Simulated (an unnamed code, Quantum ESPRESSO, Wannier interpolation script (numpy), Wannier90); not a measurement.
# AgAu: spin Hall conductivity from Wannier functions

Wanted: a Wannier model of AgAu with spin–orbit coupling and its spin Hall conductivity.

Program: the unnamed code. Level of theory: PBE, plane waves, spinors with spin–orbit coupling; Wannier interpolation. Results are calculated unless marked as measured.

Report form: the programs' logs are mostly left out.

## 1. The structure

The structure is hexagonal, space group P-6m2 (No. 187). Conventional cell: a = 2.935 Å, b = 2.935 Å, c = 4.697 Å, α = 90.00°, β = 90.00°, γ = 120.00°. Ag has 6 Au at 2.90 Å and 6 Ag at 2.94 Å nearest. Nearest to Au lie 6 Ag at 2.90 Å and 6 Au at 2.94 Å. Farther neighbours are not listed.

The cell is taken from the Materials Project. The cell comes from a database of computed structures and need not be a phase that has been made.

## 2. Self-consistent run

A spin Hall current needs spin–orbit coupling here, so the states are spinors from the start. The run fixes the density and the energy scale for the windows of the Wannier step. A path through the zone is solved too, as a test for the model.

Input file input.yaml:

```yaml
crystal:
  lattice:
    - [2.9351665953, 0.0, 0.0]
    - [-1.4675832977, 2.5419288359, 0.0]
    - [0.0, 0.0, 4.69690505]
  atoms:
    - { symbol: Ag, position: [0.0, 0.0, 0.5] }
    - { symbol: Au, position: [0.66666667, 0.33333333, 0.0] }
kpoints:
  mp_grid: { grid: [8, 8, 5] }
  band_path:
    path:
      - [0.0, 0.0, 0.0]
      - [0.5, 0.0, 0.0]
      - [0.3333333333, 0.3333333333, 0.0]
      - [0.0, 0.0, 0.0]
      - [0.0, 0.0, 0.5]
      - [0.5, 0.0, 0.5]
    npoints: 15
scf:
  occupations: { method: fermi_dirac, width: 0.05 }
  n_extra_bands: 16
  max_iter: 120
  lower_state_search: "off"
hamiltonian:
  xc: pbe
  pseudopotentials: { kind: paw_fr, paw: { folder: soft_1 } }
magnetization:
  noncollinear: true
  spin_orbit: true
output:
  write_bands: true
  eigenvalues: true
checkpoint:
  write: ck
```

Started as:

```console
$ dft run input.yaml --threads 4 --pin off --max-ram 9216MiB --backend cpu --events-out ev --progress --plain --runs-dir out
```

Wall time 2.8 s (4 threads of AMD EPYC 9B45 (Zen 5), shared host); peak memory 0.56 GiB.

Numbers from this step:

| Item | Value |
| --- | --- |
| Fermi energy | 18.17 eV |

The run, held to time reversal, converged; its Fermi energy lies at 18.17 eV on this program's zero.

## 3. Wannier functions

The dense sums are done on a tight-binding model made from this coarse mesh. The frozen window covers the Fermi energy, where the model has to be best; the outer window reaches high to give the trial orbitals states to project on.

Trial orbitals: Ag 5s, Ag 5p, Ag 4d, Au 6s, Au 6p and Au 5d (36 spinor functions). The windows are counted from the Fermi energy of the run before: outer to 36.9 eV above it, frozen to 3.0 eV.

input.yaml, the sections that differ from step 2:

```yaml
kpoints:
  mp_grid: { grid: [8, 8, 5] }
checkpoint:
  read: ck
output:
  wannier:
    kmesh: [5, 5, 3]
    projections:
      - { species: Ag, l: s, shell: 5 }
      - { species: Ag, l: p, shell: 5 }
      - { species: Ag, l: d, shell: 4 }
      - { species: Au, l: s, shell: 6 }
      - { species: Au, l: p, shell: 6 }
      - { species: Au, l: d, shell: 5 }
    seedname: w
    disentanglement: { window: [9.35, 55.05], frozen_window: [9.35, 21.17] }
# crystal, scf, hamiltonian, magnetization: as in step 2
```

It took 7.8 s on 4 threads; peak memory 0.78 GiB.

The run wrote the overlaps, projections and energies for the next step.

## 4. Berry-phase sums

The spin Berry curvature peaks sharply where spin–orbit coupling splits states near the Fermi energy, so the sum is repeated on finer meshes, and a temperature smooths the occupation step.

A script picks the subspace from the projections, lowers the spread by a short descent, and takes spin and orbital operators from the orthonormalised projections. Pairs of states closer than 0.02 eV are damped in the spin and orbital sums (the key broadening serves the optics alone). Meshes are rounded to multiples of the Wannier mesh, and the results are averaged over the point group, which imposes its zeros and equalities. The tops of the windows are set anew from the energies on the Wannier mesh. The key l_leaves_out drops the listed p shells from the orbital operator. 

Input file berry.in:

```
seed = w
model = projections
fermi_energy = 18.16787
temperature = 300
threads = 4
electrons = 22
meshes = 30 30 18  65 65 39  95 95 57
reduce_mesh = true
outer_window = 9.35 54.26
frozen_window = 9.35 21.17
subspace_iterations = 15
spread_steps = 150
start = atomic
l_leaves_out = 2 5  # p shells of the metals
broadening = 0.2
plane = -0.5 -0.0 -0.5  1 0 0  0 0 1
plane_points = 61
node_window = 0.2
node_mesh = 14
bands_file = bands.tsv
path = 0 0 0  0.5 -0 0  0.33333333 0.33333333 0  0 0 0  0 0 0.5  0.5 -0 0.5
check_window = 1.5
```

Started as:

```console
$ python berry.py berry.in
```

Run time: 58 s. Hardware: 4 threads; peak memory 0.39 GiB; 3.1 min of CPU time.

The model misses the run's bands near the Fermi energy by more than 50 meV r.m.s. or 400 meV, so its sums are not taken as properties.

Read from the output:

```
least singular value of the projections            : 0.09002
miss along the path near the Fermi energy, r.m.s.  : 0.05351 eV
miss along the path near the Fermi energy, largest : 0.1531 eV
```

## 5. Summary of results

```
Hall conductivities : none obtained
```

No Hall value is taken from this chain: the model missed its limits, as told above.

[Logs and program files are shortened in this print: banners, set-up blocks, solver, clock and traceback lines can be left out without a mark of their own.]

[Logs are printed without paths, hosts, clocks, repeated set-up lines and the standing remarks that a program may print on its own settings, such as how far it seeks lower states.]

[Hosts, paths, dates, database ids (printed as entryN), source tags and the programs' standing remarks are cut or masked in the printed files.]

[Where a cell is said to come from a database of computed structures, the database is the Materials Project.]

[Lattice constants of own cells that a recipe calls measured were typed without a cited source.]

[This study's Quantum ESPRESSO runs used version 7.5.]
